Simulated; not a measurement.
# V_O (site 1) in ZrO2 (Pca2_1), charge −1, part 2 of 2

How does the lattice of ZrO2 (Pca2_1) respond to V_O (site 1) at charge −1, and which states lie at the filling edge? The model is a cell of 144 host atoms with 1 O taken out.

Plane-wave PAW DFT, PBEsol and PBE0; relaxation and single points of a defect supercell at fixed charge in a uniform background.

So far. Step 3 (Single point): Under PBEsol at one point at (¼, ¼, ¼), the highest filled state is spin up, spread over 17 of 143 atoms, and the lowest empty one, 0.24 eV above it, is spin down, spread over 24 of 143 atoms.

## Step 4: Relaxing the atoms, PBE0

Level of this step: plane-wave PAW DFT, PBE0; relaxation of all atoms of a supercell at fixed charge in a uniform background.

A change of functional changes the forces, most of all where a carrier localises, so the structure is relaxed again under PBE0.

The sampling is now the zone centre alone.

File qm1_M1.hrelax/input.yaml:

```yaml
crystal:
  checkpoint: "../qm1_M1.relax.run"
  host: checkpoint
total_charge: -1
basis:
  ecutwfc: 420
  xc_grid: 2
hamiltonian:
  xc: pbe0
kpoints:
  mp_grid: { grid: [1, 1, 1] }
magnetization:
  spin_polarized: true
  initial_magnetization: 1
  spin_locking: { lock_magnetization: hard }
scf:
  occupations: { method: fixed }
  max_iter: 60
output:
  forces: true
  charged_corrections:
    epsilon: [5.42, 5.73, 5.43]
    static_epsilon: [22.57, 28.82, 27.19]
    defect_position: [0.449356, 0.46632, 0.53537]
relax:
  f_tol: 0.03
  max_steps: 40
  escape_saddle: false
checkpoint:
  read: "../qm1_M1.relax.run"
  write: "../qm1_M1.hrelax.run"
  compress: false
  write_wavefunctions: true
  write_every: 100000
```

Started as:

```sh
$ dft run input.yaml --threads 32 --pin off --max-ram 131891MiB --backend cuda --events-out ev --progress --plain --runs-dir out
```

Numbers of over 12 decimals in the logs are rounded to 6 here.

Log:

```text
[...]
Warning: checkpoint.read: hamiltonian.xc differs: saved pbesol, current pbe0; the SCF iterates under this deck's functional from the saved state
[...]
davidson cushion auto → on  (no smearing: the cushion is to keep the highest requested band from converging to the state above it; pin scf.eigensolver.cushion to override)
[...]
Crystal: 143 atoms, lattice volume = 1615.223 Å³
Basis set: ecut = 420 eV, 31607 PW (Γ), exchange–correlation on 144×160×216 points (8 copies of the dense FFT grid, shifted against one another)
Bands: 717, of which v1, the nominal top of the filled ones, is band 574 counted from 1 (573 counted from 0)
Symmetry: 1 space group operations
[...]
k-points: 1
[...]
Free energy (F): -255062.883363 eV
[...]
Internal energy: -255062.883363 eV  (E = F + TS)
E sigma→0 (E₀):  -255062.883363 eV
Fermi energy:    14.200538 (↑ 14.200538, ↓ 13.154505) eV
[...]
--- Forces (eV/Å), atoms counted from 1 ---
  atom   1  Zr    -0.00034067     0.00375370    -0.00728970
  atom   2  Zr    -0.00008938    -0.00182970    -0.00487840
  [... 4 atoms left out ...]
  [... 137 more lines of this table ...]
  max |Σ_I F_I| component: 3.18e-4 eV/Å
[...]
--- Band table (eV) ---
[...]
guard bands above this table: 66 of the run's 717 bands. The solve was not asked for them (output.publish_guard_bands: true or output.eigenvalues: true publishes all)
--- Relaxed structure (9 steps of the walk, 8 accepted, 0 SCFs on fresh bases) ---
  F+E_penalty+E_count = -255062.88336349 eV   max|allowed force component| = 1.633e-2 eV/Å
  atoms:
    - { symbol: Zr, position: [0.082777, 0.865735, 0.251101] }
    - { symbol: Zr, position: [0.333683, 0.365042, 0.248265] }
    [... 4 atoms left out ...]
  [... 137 more lines of this table ...]
[key lines of the parts left out:]
Magnetization: 1.0000 μB (574.0000 up, 573.0000 down)
```

Elapsed: 1.7 min, on 1 × NVIDIA GB200 with 32 threads of Arm Neoverse V2, shared host; peak memory 4 GiB; 7.5 min of CPU time.

Step by step:

```tsv
step	energy less that of the first step (eV)	largest force component (eV/Å)
1	0.0000	0.4410
2	-0.0420	0.1671
3	-0.0596	0.0745
4	0.1185	0.8759
5	-0.0717	0.0554
6	-0.0740	0.0663
7	-0.0745	0.0530
8	-0.0758	0.0163
9	-0.0758	0.0163
```

Relaxation step 4 was tried and not accepted.

The atoms that moved most (Å):

```tsv
atom	dx	dy	dz	length
Zr28	-0.033	-0.054	0.000	0.064
Zr102	0.002	0.026	0.036	0.045
O116	0.022	-0.018	-0.029	0.041
O34	-0.024	0.023	-0.008	0.034
O110	-0.015	-0.020	0.003	0.025
O114	0.018	-0.017	-0.001	0.025
O118	0.012	0.019	0.009	0.025
O108	-0.010	-0.020	-0.010	0.024
```

The largest force component ends at 0.0163 eV/Å, within the tolerance of 0.03 eV/Å. The energy fell by 0.08 eV.

The atoms nearest to the centre after the run:

```tsv
atom	distance (Å)
Zr28	1.897
Zr102	2.125
Zr26	2.131
O104	2.451
O108	2.603
O36	2.694
O110	2.821
O41	2.871
O65	2.881
O34	2.891
```

## Step 5: Levels and charges at this geometry

This run also reports how far each state near the gap is spread, and the spin density at the nuclei.

File qm1_M1.hyb/input.yaml:

```yaml
crystal:
  checkpoint: "../qm1_M1.hrelax.run"
  host: checkpoint
total_charge: -1
basis:
  ecutwfc: 420
  xc_grid: 2
hamiltonian:
  xc: pbe0
kpoints:
  mp_grid: { grid: [1, 1, 1] }
magnetization:
  spin_polarized: true
  initial_magnetization: 1
  spin_locking: { lock_magnetization: hard }
scf:
  occupations: { method: fixed }
  max_iter: 60
output:
  forces: true
  charged_corrections:
    epsilon: [5.42, 5.73, 5.43]
    static_epsilon: [22.57, 28.82, 27.19]
    defect_position: [0.449356, 0.46632, 0.53537]
  eigenvalues: true
  eigenstates: { localisation: true }
  efg: {}
checkpoint:
  read: "../qm1_M1.hrelax.run"
  write: "../qm1_M1.hyb.run"
  compress: false
  write_wavefunctions: false
  write_every: 100000
```

Log:

```text
[...]
GPU FFT provider: cuFFT
GPU libraries: cuBLAS 13.8.1, cuFFT 12.4.0, cuSOLVER 12.3.2
[...]
Crystal: 143 atoms, lattice volume = 1615.223 Å³
Basis set: ecut = 420 eV, 31607 PW (Γ), exchange–correlation on 144×160×216 points (8 copies of the dense FFT grid, shifted against one another)
Bands: 717, of which v1, the nominal top of the filled ones, is band 574 counted from 1 (573 counted from 0)
Symmetry: 1 space group operations
[...]
k-points: 1
[...]
GPU buffer pool allocated for 622080 grid points (all kernels)
[...]
Exchange kernel: α = 0.2500, full range, Wigner–Seitz truncation, v(0) = 4660.3918 eV·Å³, q-mesh 1×1×1, nearest image of the exchange supercell L = 10.51 Å, pair-density grid 48×54×72, without the augmentation charges, whose exchange is taken in its separable [...]
Frozen-core exchange: fock
[...]
this state was not tested for a lower state beside it, because the functional holds exact exchange (a hybrid, or Hartree-Fock), whose exchange loop this test does not read (fock_operator); [...]
[...]
Magnetization: 1.0000 μB (574.0000 up, 573.0000 down)
Absolute magnetization: 1.1682 μB (∫|ρ↑−ρ↓|, with the PAW one-centre terms)
[...]
Per-site moments (μB) at R_I (Å): [(0.00032557, 0.840549), (0.00363375, 0.838777), (0.000135501, 0.836179), [... 6 left out ...]
Free energy (F): -255062.883363 eV
[...]
Internal energy: -255062.883363 eV  (E = F + TS)
E sigma→0 (E₀):  -255062.883363 eV
Fermi energy:    14.200575 (↑ 14.200575, ↓ 13.154556) eV
[...]
--- Forces (eV/Å), atoms counted from 1 ---
  atom   1  Zr    -0.00032936     0.00374586    -0.00723186
  atom   2  Zr    -0.00008294    -0.00182169    -0.00482836
  [... 4 atoms left out ...]
  [... 137 more lines of this table ...]
  max |Σ_I F_I| component: 3.07e-4 eV/Å
[...]
--- Band table (eV) ---
[...]
```

The job ended after 24 s (1 × NVIDIA GB200 with 32 threads; peak memory 4.1 GiB; 4.3 min of CPU time).

Under PBE0 at the zone centre alone, the highest filled state is spin up, spread over 10 of 143 atoms, and the lowest empty one, 1.74 eV above it, is spin down, spread over 19 of 143 atoms.

The largest moments in the atoms' spheres: Zr28 0.13, Zr126 0.05, Zr26 0.03, Zr29 0.02, Zr102 0.02, O142 0.01 μB.

Isotropic hyperfine couplings from the contact spin densities (Fermi contact term with core polarisation, no dipolar part), the largest:

```tsv
atom	isotope	distance from the centre (Å)	contact spin density (e/Å³)	A (MHz)
Zr28	91Zr	1.90	-0.746	46.1
Zr26	91Zr	2.13	-0.361	22.3
Zr126	91Zr	3.36	-0.275	17.0
Zr102	91Zr	2.13	0.221	-13.7
O116	17O	3.07	0.0945	-8.5
```

From the caveats of place-levels on the PBE0 run of this state at the zone centre alone, each cut to its opening words:

- charge −1 (1 μB): how wide its charge is, is not read beside other atoms or cores, and a band state would take no correction
- charge −1 (1 μB): its only k-point is the zone centre, where a defect's energies can be off by tenths of an eV or more
- charge −1 (1 μB): flagged: stability check not made

## Step 6: Results

```json
{"charge": "−1", "total moment": "1.00 μB, locked in the input", "energy gained in the first finished relaxation of this state as set up": "3.03 eV, from the randomly displaced start", "largest displacement from the ideal sites (PBE0)": "0.15 Å, counted against the far atoms", "atoms nearest to the centre (PBE0)": "Zr 1.90, Zr 2.13, Zr 2.13, O 2.45, O 2.60, O 2.69 Å", "correction by place-levels, image charge and alignment (PBE0)": "0.11 eV", "highest filled state at the first k-point (PBEsol, one point at (¼, ¼, ¼))": "spin up, spread over 17 of 143 atoms", "lowest empty state at the first k-point (PBEsol, one point at (¼, ¼, ¼))": "0.24 eV above it, spin down, spread over 24 of 143 atoms", "largest moment in an atom's sphere (PBEsol, one point at (¼, ¼, ¼))": "0.08 μB on Zr28, 2.0 Å from the centre", "largest contact hyperfine coupling (PBEsol, one point at (¼, ¼, ¼))": "23 MHz (91Zr, Zr28)", "highest filled state at the first k-point (PBE0, zone centre alone)": "spin up, spread over 10 of 143 atoms", "lowest empty state at the first k-point (PBE0, zone centre alone)": "1.74 eV above it, spin down, spread over 19 of 143 atoms", "largest moment in an atom's sphere (PBE0, zone centre alone)": "0.13 μB on Zr28, 1.9 Å from the centre", "largest contact hyperfine coupling (PBE0, zone centre alone)": "46 MHz (91Zr, Zr28)"}
```

At charge −1 the cell relaxes by 3.03 eV from its start (a figure that depends in part on that start) in its first finished relaxation; after the last one (PBE0) atoms stand up to 0.15 Å from the ideal sites; at the first k-point (PBEsol, one point at (¼, ¼, ¼)) the highest filled state is spread over 17 of 143 atoms and the lowest empty one lies 0.24 eV above it. place-levels (PBE0) holds charge −1 at 1 μB, and puts (0/−1) at 5.43 eV above the valence top, with a gap of 6.31 eV. The energy fell by 3.032 eV from the randomly displaced start; against the sites as typed, O108 ends farthest off, by 0.12 Å. Under PBE0, from the first step to the last the energy fell by 0.076 eV, and the largest move was 0.06 Å (Zr28). Limits (PBE0 results): sampling at the zone centre alone can move energies of charged and open-shell states by tenths of an eV or more in cells of this size.

[Logs are printed without paths, hosts, clocks, repeated set-up lines and the standing remarks that a program may print on its own settings, such as how far it seeks lower states.]

[Hosts, paths, dates, database ids (printed as entryN), source tags and the programs' standing remarks are cut or masked in the printed files.]

[A defect's name tells the site on which it was built; relaxed atoms can leave that site.]

[For some hosts the program warned that the k-mesh of the response run may be too coarse for force constants and the static dielectric constant; such warnings are not shown here.]
